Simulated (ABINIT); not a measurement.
# Rhodium (Fm-3m): phonons and their coupling to the electrons, part 4 of 5

How strong is the electron-phonon coupling in Rhodium (Fm-3m)?

ABINIT 10.8.3; DFT PBE, scalar-relativistic, plane waves, PseudoDojo norm-conserving pseudopotentials.

So far. Step 7 (Dispersion): All branches are real along the path. Step 8 (Density of states): At 300 K the heat capacity has reached 95 % of the Dulong-Petit value. The relaxed cell has a = 3.833 Å (conventional setting).

The database entry behind the starting cell differs from later determinations by our own check (an axis about 0.2 % short against later determinations), so it need not match the best structure at ambient conditions.

**10. Coupling on the Fermi surface**

The double-delta sum over the Fermi surface is done by tetrahedra, which need no width.

Input file eph.abi:

```
# electron-phonon driver
optdriver 7
eph_task 1
getwfk_filepath "nscfo_WFK"
getddb_filepath "all_DDB"
getdvdb_filepath "all_DVDB"
ddb_ngqpt 4 4 4
eph_intmeth 2
eph_fsewin 0.15
symdynmat 0
dipdip 0
dipquad 0
quadquad 0
ph_ngqpt 12 12 12
ph_nqshift 1
ph_qshift 0.0 0.0 0.0
ph_intmeth 1
ph_smear 3.0 meV
ph_ndivsm 8
ph_nqpath 3
ph_qpath 
    0.0 0.0 0.0
    0.5 0.0 0.5
    0.625 0.25 0.625
prtphdos 0

# basis, mesh and filling
ecut 40.0
ngkpt 36 36 36
nshiftk 1
shiftk 0.0 0.0 0.0
istwfk *1
occopt 7
tsmear 0.01
nband 15
nstep 100
diemac 1000000.0
prtebands 0
prtgsr 0

# cell and atoms
acell 5.12226066 5.12226066 5.12226066
rprim 
    0.0 0.7071067812 0.7071067812
    0.7071067812 0.0 0.7071067812
    0.7071067812 0.7071067812 0.0
ntypat 1
znucl 45
natom 1
typat 1
xred 
    0.0 0.0 0.0
pp_dirpath "./pseudo"
pseudos "Rh.upf"
```

Started as:

```console
$ mrgdv merge all_DVDB dfpt_gammao_POT1 dfpt_qo_DS1_POT1 dfpt_qo_DS1_POT2 dfpt_qo_DS2_POT1 dfpt_qo_DS2_POT2 dfpt_qo_DS3_POT1 dfpt_qo_DS4_POT1 dfpt_qo_DS4_POT2 dfpt_qo_DS4_POT3 dfpt_qo_DS5_POT1 dfpt_qo_DS5_POT3 dfpt_qo_DS6_POT1 dfpt_qo_DS7_POT1 dfpt_qo_DS7_POT2
$ OMP_NUM_THREADS=1 mpirun -n 4 abinit eph.abi > eph.log
```

eph.abo, the main output file:

```text
[banners, grids, parts of the stress and lines that vanish by symmetry left out]
- input  file    -> eph.abi
- output file    -> eph.abo
- root for input  files -> ephi
- root for output files -> epho

 Symmetries : space group Fm -3 m (#225); Bravais cF (face-center cubic)
================================================================================
 Values of the parameters that define the memory need of the present run
     intxc =       0    ionmov =       0      iscf =       7    lmnmax =       6
     lnmax =       6     mgfft =      30  mpssoang =       3    mqgrid =    3001
     natom =       1  nloc_mem =       1    nspden =       1   nspinor =       1
    nsppol =       1      nsym =      48    n1xccc =    2501    ntypat =       1
    occopt =       7   xclevel =       2
-    mband =          15        mffmem =           1         mkmem =         310
       mpw =        1177          nfft =       27000          nkpt =        1240
================================================================================
================================================================================

--------------------------------------------------------------------------------
------------- Echo of variables that govern the present computation ------------
--------------------------------------------------------------------------------
-
- outvars: echo of selected default values
-   iomode0 =  0 , fftalg0 =312 , wfoptalg0 =  0
-
- outvars: echo of global parameters not present in the input file
-  max_nthreads =    1
-
 -outvars: echo values of preprocessed input variables --------
            acell      5.1222606600E+00  5.1222606600E+00  5.1222606600E+00 Bohr
              amu      1.02905500E+02
        ddb_ngqpt        4    4    4
           dipdip           0
          dipquad           0
             ecut      4.00000000E+01 Hartree
       eph_fsewin      1.50000000E-01 Hartree
-          fftalg         312
           istwfk        1    0    0    0    0    0    0    0    0    0
                         0    0    0    0    0    0    0    0    1    0
                         0    0    0    0    0    0    0    0    0    0
                         0    0    0    0    0    0    0    0    0    0
                         0    0    0    0    0    0    0    0    0    0
                       outvar_i_n : Printing only first  50 k-points.
              ixc     -101130
              kpt      0.00000000E+00  0.00000000E+00  0.00000000E+00
                       2.77777778E-02  0.00000000E+00  0.00000000E+00
                       5.55555556E-02  0.00000000E+00  0.00000000E+00
                       8.33333333E-02  0.00000000E+00  0.00000000E+00
                       [...]
                       outvar_i_n : Printing only first  50 k-points.
         kptrlatt       36    0    0      0   36    0      0    0   36
          kptrlen      1.84401384E+02
P           mkmem         310
            natom           1
            nband          15
            ngfft          30      30      30
             nkpt        1240
            nstep         100
             nsym          48
           ntypat           1
              occ      2.000000  2.000000  2.000000  2.000000  2.000000  2.000000
                       2.000000  2.000000  1.000000  0.000000  0.000000  0.000000
                       0.000000  0.000000  0.000000
                       2.000000  2.000000  2.000000  2.000000  2.000000  2.000000
                       [...]
                       prtocc : prtvol=0, do not print more k-points.
           occopt           7
        optdriver           7
       ph_intmeth        1
        ph_ndivsm           8
         ph_ngqpt       12   12   12
        ph_nqpath           3
         ph_smear      1.10247967E-04 Hartree
        prtebands           0
           prtgsr           0
         prtphdos           0
         quadquad           0
            rprim      0.0000000000E+00  7.0710678120E-01  7.0710678120E-01
                       7.0710678120E-01  0.0000000000E+00  7.0710678120E-01
                       7.0710678120E-01  7.0710678120E-01  0.0000000000E+00
          spgroup         225
        symdynmat        0
           symrel      1  0  0   0  1  0   0  0  1      -1  0  0   0 -1  0   0  0 -1
                       0 -1  1   0 -1  0   1 -1  0       0  1 -1   0  1  0  -1  1  0
                      -1  0  0  -1  0  1  -1  1  0       1  0  0   1  0 -1   1 -1  0
                       0  1 -1   1  0 -1   0  0 -1       0 -1  1  -1  0  1   0  0  1
                       [...]
            typat      1
              wtk        0.00002    0.00017    0.00017    0.00017    0.00017    0.00017
                         0.00017    0.00017    0.00017    0.00017    0.00017    0.00017
                         0.00017    0.00017    0.00017    0.00017    0.00017    0.00017
                         0.00009    0.00013    0.00051    0.00051    0.00051    0.00051
                       [...]
                       outvars : Printing only first  50 k-points.
            znucl       45.00000

================================================================================

 chkinp: Checking input parameters for consistency.

================================================================================
== DATASET  1 ==================================================================
-   mpi_nproc: 4, omp_nthreads: 1 (-1 if OMP is not activated)

--- !DatasetInfo
iteration_state: {dtset: 1, }
dimensions: {natom: 1, nkpt: 1240, mband: 15, nsppol: 1, nspinor: 1, nspden: 1, mpw: 1177, }
cutoff_energies: {ecut:  40.0, pawecutdg:  -1.0, }
electrons: {nelect:   1.70000000E+01, charge:   0.00000000E+00, occopt:   7.00000000E+00, tsmear:   1.00000000E-02, }
meta: {optdriver: 7, eph_task: 1, }
...

 mkfilename: getwfk from: nscfo_WFK

 mkfilename: getddb from: all_DDB

 mkfilename: getdvdb from: all_DVDB

- Reading GS states from WFK file: nscfo_WFK
- Reading DDB from file: all_DDB
- Reading DVDB from file: all_DVDB

  ==== Info on the Cryst% object ====
 Real(R)+Recip(G) space primitive vectors, cartesian coordinates (Bohr,Bohr^-1):
 R(1)=  0.0000000  3.6219852  3.6219852  G(1)= -0.1380458  0.1380458  0.1380458
 R(2)=  3.6219852  0.0000000  3.6219852  G(2)=  0.1380458 -0.1380458  0.1380458
 R(3)=  3.6219852  3.6219852  0.0000000  G(3)=  0.1380458  0.1380458 -0.1380458
 Unit cell volume ucvol=  9.5032035E+01 bohr^3
 Angles (23,13,12)=  6.00000000E+01  6.00000000E+01  6.00000000E+01 degrees
 Time-reversal symmetry is present
 Reduced atomic positions [iatom, xred, symbol]:
    1)    0.0000000  0.0000000  0.0000000  Rh

 DDB file with 8 blocks has been read.
- Cannot find dielectric tensor and Born effective charges in DDB file: all_DDB
 Values initialized with zeros.
- Cannot find quadrupole tensor in DDB file: all_DDB
 Values initialized with zeros.
       Homogeneous q point set in the B.Z.
 Grid q points  :       64
  1)   0.00000000E+00  0.00000000E+00  0.00000000E+00
  2)   2.50000000E-01  0.00000000E+00  0.00000000E+00
  3)   5.00000000E-01  0.00000000E+00  0.00000000E+00
  4)  -2.50000000E-01  0.00000000E+00  0.00000000E+00
  5)   0.00000000E+00  2.50000000E-01  0.00000000E+00
  6)   2.50000000E-01  2.50000000E-01  0.00000000E+00
  7)   5.00000000E-01  2.50000000E-01  0.00000000E+00
  8)  -2.50000000E-01  2.50000000E-01  0.00000000E+00
  9)   0.00000000E+00  5.00000000E-01  0.00000000E+00
 10)   2.50000000E-01  5.00000000E-01  0.00000000E+00
 11)   5.00000000E-01  5.00000000E-01  0.00000000E+00
 12)  -2.50000000E-01  5.00000000E-01  0.00000000E+00
 13)   0.00000000E+00 -2.50000000E-01  0.00000000E+00
 14)   2.50000000E-01 -2.50000000E-01  0.00000000E+00
[...]
58)   2.50000000E-01  5.00000000E-01 -2.50000000E-01
 59)   5.00000000E-01  5.00000000E-01 -2.50000000E-01
 60)  -2.50000000E-01  5.00000000E-01 -2.50000000E-01
 61)   0.00000000E+00 -2.50000000E-01 -2.50000000E-01
 62)   2.50000000E-01 -2.50000000E-01 -2.50000000E-01
 63)   5.00000000E-01 -2.50000000E-01 -2.50000000E-01
 64)  -2.50000000E-01 -2.50000000E-01 -2.50000000E-01

 The interatomic forces have been obtained

--- Pseudopotential description ------------------------------------------------
- pspini: atom type   1  psp file is ./pseudo/Rh.upf

   3.63592509E+02                                ecore*ucvol(ha*bohr**3)
--------------------------------------------------------------------------------

 Linear tetrahedron method.
 Mesh step:  10.0 (meV) with npts: 11903
 From emin: -69.3 to emax:  49.7 (eV)
 Number of k-points in the IBZ: 1240
 Fermi level:   1.58386156E+01 (eV)
 Total electron DOS at Fermi level in states/eV:   1.33650747E+00
 Total number of electrons at eF:   17.0

- Writing electron DOS to file: epho_EDOS

 ==== Fermi surface info ====
 FS integration done with tetrahedron method
 Total number of k-points in the full mesh: 46656
 For spin: 1
    Number of BZ k-points close to the Fermi surface: 46656 [100.0 %]
    Maximum number of bands crossing the Fermi level: 6
    min band: 5
    Max band: 10

 q-point =    0.000000E+00    0.000000E+00    0.000000E+00
 Mode number    Frequency (Ha)  Linewidth (Ha)  Lambda(q,n)
    1        0.000000E+00    0.000000E+00    0.000000E+00
    2        0.000000E+00    0.000000E+00    0.000000E+00
    3        0.000000E+00    0.000000E+00    0.000000E+00

 q-point =    2.500000E-01    0.000000E+00    0.000000E+00
 Mode number    Frequency (Ha)  Linewidth (Ha)  Lambda(q,n)
    1        4.345496E-04    5.307577E-06    2.460060E-01
    2        4.345496E-04    5.307523E-06    2.460035E-01
    3        8.672475E-04    1.002814E-05    1.166977E-01

 q-point =    5.000000E-01    0.000000E+00    0.000000E+00
 Mode number    Frequency (Ha)  Linewidth (Ha)  Lambda(q,n)
    1        6.086958E-04    6.744295E-06    1.593177E-01
    2        6.086958E-04    6.741793E-06    1.592586E-01
    3        1.061106E-03    9.137541E-06    7.102974E-02

 q-point =    2.500000E-01    2.500000E-01    0.000000E+00
 Mode number    Frequency (Ha)  Linewidth (Ha)  Lambda(q,n)
    1        5.921438E-04    6.114411E-06    1.526259E-01
    2        5.921438E-04    6.127530E-06    1.529534E-01
    3        9.089724E-04    6.665598E-06    7.060993E-02

 q-point =    5.000000E-01    2.500000E-01    0.000000E+00
 Mode number    Frequency (Ha)  Linewidth (Ha)  Lambda(q,n)
    1        7.147901E-04    7.960169E-06    1.363620E-01
    2        7.785433E-04    1.906883E-05    2.753509E-01
[...]
q-point =   -2.500000E-01    2.500000E-01    0.000000E+00
 Mode number    Frequency (Ha)  Linewidth (Ha)  Lambda(q,n)
[...]
3        9.813547E-04    1.895155E-05    1.722348E-01

 q-point =    5.000000E-01    5.000000E-01    0.000000E+00
 Mode number    Frequency (Ha)  Linewidth (Ha)  Lambda(q,n)
    1        8.116344E-04    1.835828E-05    2.439154E-01
    2        8.116344E-04    1.835927E-05    2.439286E-01
    3        1.020831E-03    5.598799E-05    4.702349E-01

 q-point =   -2.500000E-01    5.000000E-01    2.500000E-01
 Mode number    Frequency (Ha)  Linewidth (Ha)  Lambda(q,n)
    1        8.072538E-04    1.257562E-05    1.689030E-01
    2        8.862875E-04    1.281345E-05    1.427727E-01
    3        8.862875E-04    1.272034E-05    1.417352E-01

 lambda=   0.5443

== END DATASET(S) ==============================================================
================================================================================

 -outvars: echo values of variables after computation
            acell      5.1222606600E+00  5.1222606600E+00  5.1222606600E+00 Bohr
           etotal      0.0000000000E+00
            fcart      0.0000000000E+00  0.0000000000E+00  0.0000000000E+00
           strten      0.0000000000E+00  0.0000000000E+00  0.0000000000E+00
================================================================================
```

Wall time 7.6 min (4 MPI ranks of Arm Neoverse V1, shared host).

Numbers from this step:

- electron-phonon coupling constant: 0.5443
- density of states at the Fermi level: 1.337 states/eV/cell
- logarithmic mean frequency weighted by the coupling: 231.5 K

Couplings of single modes at the solved wavevectors; frequencies and widths converted from Hartree. Mode couplings:

```csv
q (fractions),mode,frequency (cm⁻¹),lambda,linewidth (GHz)
0.25 0 0,1,95.4,0.246,34.92
0.25 0 0,2,95.4,0.246,34.92
0.25 0 0,3,190.3,0.1167,65.98
0.5 0 0,1,133.6,0.1593,44.38
0.5 0 0,2,133.6,0.1593,44.36
0.5 0 0,3,232.9,0.071,60.12
0.25 0.25 0,1,130,0.1526,40.23
0.25 0.25 0,2,130,0.153,40.32
0.25 0.25 0,3,199.5,0.0706,43.86
0.5 0.25 0,1,156.9,0.1364,52.38
0.5 0.25 0,2,170.9,0.2754,125.5
0.5 0.25 0,3,217.3,0.1129,83.19
-0.25 0.25 0,1,134.7,0.2201,62.35
-0.25 0.25 0,2,162.7,0.2712,112
-0.25 0.25 0,3,215.4,0.1722,124.7
0.5 0.5 0,1,178.1,0.2439,120.8
0.5 0.5 0,2,178.1,0.2439,120.8
0.5 0.5 0,3,224,0.4702,368.4
-0.25 0.5 0.25,1,177.2,0.1689,82.74
-0.25 0.5 0.25,2,194.5,0.1428,84.31
-0.25 0.5 0.25,3,194.5,0.1417,83.7
```

ω_log is not in the output file: it is worked out here from the mode couplings with the weights of the stars. The run also writes an interpolated α²F; it is smeared by 3 meV, which distorts soft spectra, and is not used here.

λ sums to 0.54 on the q mesh, where the acoustic modes at Γ count as zero; the strongest single coupling, 0.47, is that of mode 3 at q = (0.5 0.5 0) (the Gaussian sums give totals of 0.46 and 0.47), a spike that the Gaussian sums don't show.

(Continued in part 5 of 5.)

[Host names and launcher messages were left out of these logs when they were recorded.]

[Logs are printed without paths, hosts, clocks, repeated set-up lines and the standing remarks that a program may print on its own settings, such as how far it seeks lower states.]

[Hosts, paths, dates, database ids (printed as entryN), source tags and the programs' standing remarks are cut or masked in the printed files.]
